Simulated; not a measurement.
## Strain and the band edges of SiO2

Wanted: volume and shear deformation potentials of SiO2, with elastic constants from the same runs. The cell was relaxed beforehand at this level; its volume lies 1.1 % over that of the starting entry.

Program: an electronic-structure code. Level of theory: DFT PBEsol, scalar-relativistic, plane waves, PAW; PAW set soft_1. Results are calculated unless marked as measured.

## (1) Set-up

It takes space group P6_422 (No. 181, hexagonal). Conventional cell: a = 5.081 Å, b = 5.081 Å, c = 5.559 Å, α = 90.00°, β = 90.00°, γ = 120.00°. Nearest to Si lie 4 O at 1.62 Å. Nearest to O lie 2 Si at 1.62 Å. Farther neighbours and most contacts between anions are not listed.

As a file:

```cif
data_structure
_symmetry_space_group_name_H-M 'P 1'
_symmetry_Int_Tables_number 1
_cell_length_a 5.0815
_cell_length_b 5.0815
_cell_length_c 5.5591
_cell_angle_alpha 90.000
_cell_angle_beta 90.000
_cell_angle_gamma 120.000
_cell_volume 124.31
loop_
_atom_site_label
_atom_site_type_symbol
_atom_site_fract_x
_atom_site_fract_y
_atom_site_fract_z
_atom_site_occupancy
Si1 Si 0.00000 0.50000 0.33333 1
Si2 Si 0.50000 0.50000 0.66667 1
Si3 Si 0.50000 0.00000 0.00000 1
O4 O 0.58446 0.79223 0.83333 1
O5 O 0.79223 0.58446 0.50000 1
O6 O 0.79223 0.20777 0.16667 1
O7 O 0.41554 0.20777 0.83333 1
O8 O 0.20777 0.41554 0.50000 1
O9 O 0.20777 0.79223 0.16667 1
```

## (2) Tight relaxation

The runs that follow take small differences, which need a base closer to rest than an ordinary relaxation gives.

input.yaml reads:

```yaml
crystal:
  lattice:
    - [5.0814999631, 0.0, 0.0]
    - [-2.5407499815, 4.4007080573, 0.0]
    - [0.0, 0.0, 5.5590827781]
  atoms:
    - { symbol: Si, position: [0.0, 0.5, 0.3333333333] }
    - { symbol: Si, position: [0.5, 0.5, 0.6666666667] }
    - { symbol: Si, position: [0.5, 0.0, 0.0] }
    - { symbol: O, position: [0.5844638917, 0.7922319458, 0.8333333333] }
    - { symbol: O, position: [0.7922319458, 0.5844638917, 0.5] }
    - { symbol: O, position: [0.7922319458, 0.2077680542, 0.1666666667] }
    - { symbol: O, position: [0.4155361083, 0.2077680542, 0.8333333333] }
    - { symbol: O, position: [0.2077680542, 0.4155361083, 0.5] }
    - { symbol: O, position: [0.2077680542, 0.7922319458, 0.1666666667] }
kpoints:
  mp_grid: { grid: [6, 6, 4] }
hamiltonian:
  xc: pbesol
  pseudopotentials: { kind: paw, paw: { folder: soft_1 }, xc_functional: pbe }
scf:
  occupations: { method: fixed }
output:
  forces: true
  stress: true
  eigenvalues: true
  write_density: true
  write_potential: true
  elf: true
  volumetric_format: npy
basis:
  ecutwfc: 600.0
relax:
  adjacent_minimum: "off"
  f_tol: 0.001
  max_steps: 60
  cell: { stress_tol: 0.01 }
```

Run with:

```
$ dft run input.yaml --threads 4 --pin off --max-ram 16384MiB --backend cpu --events-out ev --progress --plain --runs-dir out
```

Numbers of over 12 decimals in the logs are rounded to 6 here.

The log of the run:

```text
Engine: dft, aarch64-unknown-linux-gnu
Pseudopotentials: kind: paw
Pseudopotential: Si, paw, valence charge 4, recommended cutoff 420 eV (normal), soft_1/Si.paw
Pseudopotential: O, paw, valence charge 6, recommended cutoff 420 eV (normal), soft_1/O.paw
Functional definition: PBEsol
  exchange = pbesol_x
  correlation = pbesol_c
Crystal: 9 atoms, lattice volume = 124.313 Å³
[...]
- { symbol: Si, position: [0.500000, 0.5, 0.666667] }
    - { symbol: Si, position: [0.500000, 0, 0] }
    - { symbol: O, position: [0.584533, 0.792266, 0.833333] }
    - { symbol: O, position: [0.792266, 0.584533, 0.5] }
    - { symbol: O, position: [0.792266, 0.207734, 0.166667] }
    - { symbol: O, position: [0.415467, 0.207734, 0.833333] }
    - { symbol: O, position: [0.207734, 0.415467, 0.5] }
    - { symbol: O, position: [0.207734, 0.792266, 0.166667] }
[key lines of the parts left out:]
SCF converged after 6 iterations
Free energy (F): -5239.838545 eV
Fermi energy:    1.646754 eV
P = ⅓ Tr σ = -0.0022 GPa (-0.022 kbar)
```

It took 15 s on 4 threads of Arm Neoverse V1, shared host; peak memory 0.54 GiB; 59 s of CPU time.

Little changed from the start: no atom moved by 0.005 Å and no cell edge by 0.1 %.

Numbers from this step:

```yaml
free_energy: -5239.8385 eV
pressure: -0.002155 GPa
energy_per_atom: -582.2043 eV
volume_per_atom: 13.81 Å³/atom
vbm_k: 0, -0.5, 0
cbm_k: 0, 0, 0
gap_on_the_ground_state_mesh: 5.553 eV
direct_gap_on_the_ground_state_mesh: 5.733 eV
```

## (3) Effective masses

The curvature is taken from levels at small steps around each extremum, in 13 directions and at two step lengths.

input.yaml reads:

```yaml
crystal:
  lattice:
    - [5.080770972, 0.0, 0.0]
    - [-2.540385486, 4.4000767326, 0.0]
    - [0.0, 0.0, 5.5599537168]
  atoms:
    - { symbol: Si, position: [0.0, 0.5, 0.3333333333] }
    - { symbol: Si, position: [0.5, 0.5, 0.6666666667] }
    - { symbol: Si, position: [0.5, 0.0, 0.0] }
    - { symbol: O, position: [0.5845326933, 0.7922663466, 0.8333333333] }
    - { symbol: O, position: [0.7922663466, 0.5845326933, 0.5] }
    - { symbol: O, position: [0.7922663466, 0.2077336534, 0.1666666667] }
    - { symbol: O, position: [0.4154673067, 0.2077336534, 0.8333333333] }
    - { symbol: O, position: [0.2077336534, 0.4154673067, 0.5] }
    - { symbol: O, position: [0.2077336534, 0.7922663466, 0.1666666667] }
kpoints:
  mp_grid: { grid: [6, 6, 4] }
hamiltonian:
  xc: pbesol
  pseudopotentials: { kind: paw, paw: { folder: soft_1 }, xc_functional: pbe }
scf:
  occupations: { method: gaussian, width: 0.01 }
  n_extra_bands: 15
output:
  eigenvalues: true
  eigenstates:
    kpoints:
      - [0.0, 0.0, 0.0]
      - [0.006469039, -0.003234519, 0.0]
      - [0.0, 0.005602352, 0.0]
      - [0.0, 0.0, 0.007079153]
      - [0.004574301, 0.00167431, 0.0]
      - [0.004574301, -0.006248611, 0.0]
      - [0.004574301, -0.002287151, 0.005005717]
      - [0.004574301, -0.002287151, -0.005005717]
      [... 151 more points cut here ...]
basis:
  ecutwfc: 600.0
checkpoint:
  read: start.run
  write: ck
  compress: false
  write_wavefunctions: false
  write_every: 100000
```

The log of the run:

```text
Warning: checkpoint.read: basis.xc_grid differs: saved 2, current 1 (points along each axis for each point of the dense box; where the key is left out runs that use forces, runs that use the stress, dielectric runs by a finite field, finite-displacement phonons, runs of phonons.displacement_patterns under a GGA or a meta-GGA, phonons by method: dfpt, dielectric runs by the response, runs on support functions, runs on [...]
[...]
--- Band table (eV; the first three rows and the last of 21) ---
  k-point 0: bands = [... 20 lower, 0.6580, 1.1908, 1.1908, 1.4671, 7.1997, 10.4594, 10.4594, 10.7148, ... 11 higher]
  k-point 1: bands = [... 20 lower, 0.7002, 1.1630, 1.5312, 1.5804, 7.7531, 10.1655, 10.1909, 10.6418, ... 11 higher]
  k-point 2: bands = [... 20 lower, 0.5013, 1.3554, 1.6454, 1.6454, 9.0285, 9.0285, 9.9780, 11.2907, ... 11 higher]
  k-point 20: bands = [... 20 lower, 0.7536, 0.7862, 0.9920, 0.9920, 9.9732, 10.9698, 10.9698, 11.1815, ... 11 higher]
[key lines of the parts left out:]
SCF converged after 3 iterations
Free energy (F): -5239.838675 eV
Fermi energy:    4.423243 eV
```

Elapsed: 33 s, on 4 threads; peak memory 0.88 GiB; 2.2 min of CPU time.

Numbers from this step:

| Item | Value |
| --- | --- |
| free energy | -5239.8387 eV |
| gap | 5.543 eV |
| least direct gap at the extrema | 5.733 eV |

Principal masses from central differences at 0.008 and 0.03 1/Å; none where several bands meet, where no mass tensor could be fitted or where the gap at the point is too small for a parabola. Band extrema:

```
      band     point  k1    k2      k3  valleys in the zone  degeneracy  E - E_VBM (eV)  direct gap there (eV)  m1 (m_e)  m2 (m_e)  m3 (m_e)  DOS mass of one valley (m_e)  conductivity mass (m_e)  non-parabolicity (1/eV)
conduction         Γ   0     0       0                    1           1           5.543                  5.733     0.511     0.527     0.527                         0.521                    0.521                        -
   valence  Γ-A 0.85   0     0  0.4233                    2           1               0                  6.948      2.26      3.11      3.11                           2.8                     2.76                        -
   valence         M   0  -0.5       0                    3           1           -0.01                  7.588      1.73      2.59      3.46                           2.5                      2.4                        -
```

The refined gap is 5.543 eV, 10 meV under the value on the ground-state mesh, which misses an extremum.

## (4) Strained cell: uniform, +0.5 %

Uniform scaling of the cell gives the volume potentials and the stiffness against it.

The cell differs from the one that the last finished run ended in (a 5.081 → 5.106 Å, b 5.081 → 5.106 Å, c 5.560 → 5.588 Å).

input.yaml reads:

```yaml
crystal:
  lattice:
    - [5.1061748269, 0.0, 0.0]
    - [-2.5530874134, 4.4220771163, 0.0]
    - [0.0, 0.0, 5.5877534854]
  atoms:
    - { symbol: Si, position: [0.0, 0.5, 0.3333333333] }
    - { symbol: Si, position: [0.5, 0.5, 0.6666666667] }
    - { symbol: Si, position: [0.5, 0.0, 0.0] }
    - { symbol: O, position: [0.5845326933, 0.7922663466, 0.8333333333] }
    - { symbol: O, position: [0.7922663466, 0.5845326933, 0.5] }
    - { symbol: O, position: [0.7922663466, 0.2077336534, 0.1666666667] }
    - { symbol: O, position: [0.4154673067, 0.2077336534, 0.8333333333] }
    - { symbol: O, position: [0.2077336534, 0.4154673067, 0.5] }
    - { symbol: O, position: [0.2077336534, 0.7922663466, 0.1666666667] }
kpoints:
  mp_grid: { grid: [6, 6, 4] }
hamiltonian:
  xc: pbesol
  pseudopotentials: { kind: paw, paw: { folder: soft_1 }, xc_functional: pbe }
scf:
  occupations: { method: gaussian, width: 0.01 }
  n_extra_bands: 9
output:
  forces: true
  stress: true
  eigenvalues: true
  eigenstates: { kpoints: [[0.0, 0.0, 0.0], [0.0, 0.0, -0.423307162]] }
  write_potential: true
  volumetric_format: npy
basis:
  ecutwfc: 600.0
relax:
  adjacent_minimum: "off"
  f_tol: 0.002
  max_steps: 30
```

The log of the run:

```text
[...]
- { symbol: Si, position: [0.5, 0.5, 0.666667] }
    - { symbol: Si, position: [0.5, -1.0624440265776067e-19, 0] }
    - { symbol: O, position: [0.582046, 0.791023, 0.833333] }
    - { symbol: O, position: [0.791023, 0.582046, 0.5] }
    - { symbol: O, position: [0.791023, 0.208977, 0.166667] }
    - { symbol: O, position: [0.417954, 0.208977, 0.833333] }
    - { symbol: O, position: [0.208977, 0.417954, 0.5] }
    - { symbol: O, position: [0.208977, 0.791023, 0.166667] }
[key lines of the parts left out:]
SCF converged after 4 iterations
Free energy (F): -5239.826747 eV
Fermi energy:    4.269973 eV
P = ⅓ Tr σ = -2.0003 GPa (-20.003 kbar)
```

Elapsed: 14 s, on 4 threads; peak memory 0.53 GiB.

The steps of the relaxation:

```
step  energy less that of the first step (eV)  largest force component (eV/Å)
   1                                   0.0000                          0.1113
   2                                  -0.0011                          0.0924
   3                                  -0.0037                          0.0010
   4                                  -0.0037                          0.0008
```

The run keeps the 12 symmetry operations that it works with, so distortions that break them were not tested.

The atoms that moved most (Å):

```
atom      dx      dy     dz  length
  O7   0.010   0.005  0.000   0.011
  O6  -0.010   0.005  0.000   0.011
  O8   0.000   0.011  0.000   0.011
  O9   0.010  -0.005  0.000   0.011
  O4  -0.010  -0.005  0.000   0.011
  O5   0.000  -0.011  0.000   0.011
```

The relaxed structure:

```xyz
9
Lattice="5.1062 0.0000 0.0000 -2.5531 4.4221 0.0000 0.0000 0.0000 5.5878" Properties=species:S:1:pos:R:3 pbc="T T T"
Si   -1.2765    2.2110    1.8626
Si    1.2765    2.2110    3.7252
Si    2.5531    0.0000    0.0000
O     0.9525    3.4980    4.6565
O     2.5531    2.5739    2.7939
O     3.5056    0.9241    0.9313
O     1.6006    0.9241    4.6565
O     0.0000    1.8482    2.7939
O    -0.9525    3.4980    0.9313
```

From the run's Fermi level; bands 1 to 24 are filled. Levels at the listed points:

```
k1  k2       k3  band 22 (eV)  band 23 (eV)  band 24 (eV)  band 25 (eV)  band 26 (eV)  band 27 (eV)
 0   0        0        -3.186        -3.186        -2.929         2.742         6.011         6.011
 0   0  -0.4233         -3.05        -2.774        -2.731         4.141         4.977         5.582
```

The pressure is -2.00 GPa.

From the first step to the last the energy fell by 0.004 eV, and the largest move was 0.011 Å (O7 and 5 other atoms alike).

## (5) Strained cell: uniform, -0.5 %

The opposite sign, so that central differences cancel the even orders.

The cell differs from the one that the last finished run ended in (a 5.106 → 5.055 Å, b 5.106 → 5.055 Å, c 5.588 → 5.532 Å).

Edit input.yaml of step 4 so:

```diff
@@ -2,5 +2,5 @@
   lattice:
-    - [5.1061748269, 0.0, 0.0]
-    - [-2.5530874134, 4.4220771163, 0.0]
-    - [0.0, 0.0, 5.5877534854]
+    - [5.0553671172, 0.0, 0.0]
+    - [-2.5276835586, 4.3780763489, 0.0]
+    - [0.0, 0.0, 5.5321539482]
   atoms:
```

The log of the run:

```text
[...]
Crystal: 9 atoms, lattice volume = 122.442 Å³
Basis set: ecut = 600 eV, 4037 PW (Γ), exchange–correlation on 90×90×90 points (8 copies of the dense FFT grid, shifted against one another)
Bands: 33, of which v1, the nominal top of the filled ones, is band 24 counted from 1 (23 counted from 0)
Symmetry: 12 space group operations
[...]
- { symbol: Si, position: [0.500000, 0.500000, 0.666667] }
    - { symbol: Si, position: [0.500000, 0, 0] }
    - { symbol: O, position: [0.587148, 0.793574, 0.833333] }
    - { symbol: O, position: [0.793574, 0.587148, 0.500000] }
    - { symbol: O, position: [0.793574, 0.206426, 0.166667] }
    - { symbol: O, position: [0.412852, 0.206426, 0.833333] }
    - { symbol: O, position: [0.206426, 0.412852, 0.500000] }
    - { symbol: O, position: [0.206426, 0.793574, 0.166667] }
[key lines of the parts left out:]
SCF converged after 4 iterations
Free energy (F): -5239.826637 eV
Fermi energy:    4.575259 eV
P = ⅓ Tr σ = 2.0691 GPa (20.691 kbar)
```

Elapsed: 13 s, on 4 threads; peak memory 0.53 GiB; 51 s of CPU time.

Step by step:

```
step  energy less that of the first step (eV)  largest force component (eV/Å)
   1                                   0.0000                          0.1179
   2                                  -0.0012                          0.0996
   3                                  -0.0040                          0.0013
   4                                  -0.0040                          0.0014
```

The run keeps the 12 symmetry operations that it works with, so distortions that break them were not tested.

The atoms that moved most (Å):

```
atom      dx      dy     dz  length
  O8   0.000  -0.011  0.000   0.011
  O4   0.010   0.006  0.000   0.011
  O7  -0.010  -0.006  0.000   0.011
  O9  -0.010   0.006  0.000   0.011
  O6   0.010  -0.006  0.000   0.011
  O5   0.000   0.011  0.000   0.011
```

Final coordinates:

```xyz
9
Lattice="5.0554 0.0000 0.0000 -2.5277 4.3781 0.0000 0.0000 0.0000 5.5322" Properties=species:S:1:pos:R:3 pbc="T T T"
Si   -1.2638    2.1890    1.8441
Si    1.2638    2.1890    3.6881
Si    2.5277    0.0000    0.0000
O     0.9623    3.4743    4.6101
O     2.5277    2.5706    2.7661
O     3.4900    0.9037    0.9220
O     1.5653    0.9037    4.6101
O     0.0000    1.8075    2.7661
O    -0.9623    3.4743    0.9220
```

From the run's Fermi level; bands 1 to 24 are filled. Levels at the listed points:

```
k1  k2       k3  band 22 (eV)  band 23 (eV)  band 24 (eV)  band 25 (eV)  band 26 (eV)  band 27 (eV)
 0   0        0        -3.275        -3.275        -2.979         2.807         6.062         6.062
 0   0  -0.4233        -3.119        -2.834        -2.798         4.219         5.061         5.569
```

The pressure is 2.07 GPa.

First to last step the energy falls by 0.004 eV; the largest move, 0.011 Å, is that of O8 and 5 other atoms alike.

## (6) Strained cell: along x, +0.5 %

A stretch along x gives the potentials and stresses for that axis.

The cell differs from the one that the last finished run ended in (a 5.055 → 5.106 Å, b 5.055 → 5.087 Å, c 5.532 → 5.560 Å).

Edit input.yaml of step 5 so:

```diff
@@ -2,5 +2,5 @@
   lattice:
-    - [5.0553671172, 0.0, 0.0]
-    - [-2.5276835586, 4.3780763489, 0.0]
-    - [0.0, 0.0, 5.5321539482]
+    - [5.1061748269, 0.0, 0.0]
+    - [-2.5530874134, 4.4000767326, 0.0]
+    - [0.0, 0.0, 5.5599537168]
   atoms:
```

The log of the run:

```text
[...]
Crystal: 9 atoms, lattice volume = 124.919 Å³
Basis set: ecut = 600 eV, 4149 PW (Γ), exchange–correlation on 90×90×90 points (8 copies of the dense FFT grid, shifted against one another)
Bands: 33, of which v1, the nominal top of the filled ones, is band 24 counted from 1 (23 counted from 0)
Symmetry: 4 space group operations
[...]
- { symbol: Si, position: [0.5, 0.5, 0.666201] }
    - { symbol: Si, position: [0.500000, 0, 0.0] }
    - { symbol: O, position: [0.583745, 0.792147, 0.833139] }
    - { symbol: O, position: [0.791715, 0.583431, 0.5] }
    - { symbol: O, position: [0.791599, 0.207853, 0.166861] }
    - { symbol: O, position: [0.416255, 0.207853, 0.833139] }
    - { symbol: O, position: [0.208285, 0.416569, 0.5] }
    - { symbol: O, position: [0.208401, 0.792147, 0.166861] }
[key lines of the parts left out:]
SCF converged after 4 iterations
Free energy (F): -5239.836651 eV
Fermi energy:    4.372562 eV
P = ⅓ Tr σ = -0.6627 GPa (-6.627 kbar)
```

It took 32 s on 4 threads; peak memory 0.61 GiB.

No atom moved by 0.005 Å in the relaxation.

From the run's Fermi level; bands 1 to 24 are filled. Levels at the listed points:

```
k1  k2       k3  band 22 (eV)  band 23 (eV)  band 24 (eV)  band 25 (eV)  band 26 (eV)  band 27 (eV)
 0   0        0        -3.225        -3.213        -2.955         2.765         6.016         6.038
 0   0  -0.4233        -3.071          -2.8        -2.757          4.17         5.008         5.582
```

## (7) Strained cell: along x, -0.5 %

The opposite sign, so that central differences cancel the even orders.

The cell differs from the one that the last finished run ended in (a 5.106 → 5.055 Å, b 5.087 → 5.074 Å, γ 120.1 → 119.9°).

Edit input.yaml of step 6 so:

```diff
@@ -2,4 +2,4 @@
   lattice:
-    - [5.1061748269, 0.0, 0.0]
-    - [-2.5530874134, 4.4000767326, 0.0]
+    - [5.0553671172, 0.0, 0.0]
+    - [-2.5276835586, 4.4000767326, 0.0]
     - [0.0, 0.0, 5.5599537168]
```

The log of the run:

```text
[...]
Crystal: 9 atoms, lattice volume = 123.676 Å³
Basis set: ecut = 600 eV, 4105 PW (Γ), exchange–correlation on 90×90×90 points (8 copies of the dense FFT grid, shifted against one another)
Bands: 33, of which v1, the nominal top of the filled ones, is band 24 counted from 1 (23 counted from 0)
Symmetry: 4 space group operations
[...]
- { symbol: Si, position: [0.0, 0.5, 0.332866] }
    - { symbol: Si, position: [0.5, 0.5, 0.667134] }
    - { symbol: Si, position: [0.5, 0, 0.0] }
    - { symbol: O, position: [0.585344, 0.792387, 0.833536] }
    - { symbol: O, position: [0.792839, 0.585678, 0.5] }
    - { symbol: O, position: [0.792956, 0.207613, 0.166464] }
    - { symbol: O, position: [0.414656, 0.207613, 0.833536] }
    - { symbol: O, position: [0.207161, 0.414322, 0.5] }
    - { symbol: O, position: [0.207044, 0.792387, 0.166464] }
[key lines of the parts left out:]
SCF converged after 3 iterations
Free energy (F): -5239.836672 eV
Fermi energy:    4.476386 eV
P = ⅓ Tr σ = 0.6608 GPa (6.608 kbar)
```

Wall time 32 s (4 threads); peak memory 0.6 GiB; 2.1 min of CPU time.

The steps of the relaxation:

```
step  energy less that of the first step (eV)  largest force component (eV/Å)
   1                                   0.0000                          0.1602
   2                                  -0.0005                          0.0977
   3                                  -0.0011                          0.0050
   4                                  -0.0011                          0.0030
   5                                  -0.0011                          0.0002
```

Forces are held to the 4 operations that the run works with; a distortion that breaks them can't arise in this run.

Final coordinates:

```
Si O
1.0
     5.05537    0.00000    0.00000
    -2.52768    4.40008    0.00000
     0.00000    0.00000    5.55995
Si O
3 6
Cartesian
  -1.2638 2.2000 1.8507
  1.2638 2.2000 3.7092
  2.5277 0.0000 0.0000
  0.9562 3.4866 4.6344
  2.5277 2.5770 2.7800
  3.4839 0.9135 0.9255
  1.5715 0.9135 4.6344
  0.0000 1.8231 2.7800
  -0.9562 3.4866 0.9255
```

From the run's Fermi level; bands 1 to 24 are filled. Levels at the listed points:

```
k1  k2       k3  band 22 (eV)  band 23 (eV)  band 24 (eV)  band 25 (eV)  band 26 (eV)  band 27 (eV)
 0   0        0        -3.254        -3.242        -2.959         2.784         6.032         6.052
 0   0  -0.4233        -3.104        -2.814        -2.777         4.189         5.029         5.564
```

(Continued in part 2 of 2.)

[Launcher and loader lines and one remark on files are left out of these logs.]

[Logs are printed without paths, hosts, clocks, repeated set-up lines and the standing remarks that a program may print on its own settings, such as how far it seeks lower states.]

[Hosts, paths, dates, database ids (printed as entryN), source tags and the programs' standing remarks are cut or masked in the printed files.]
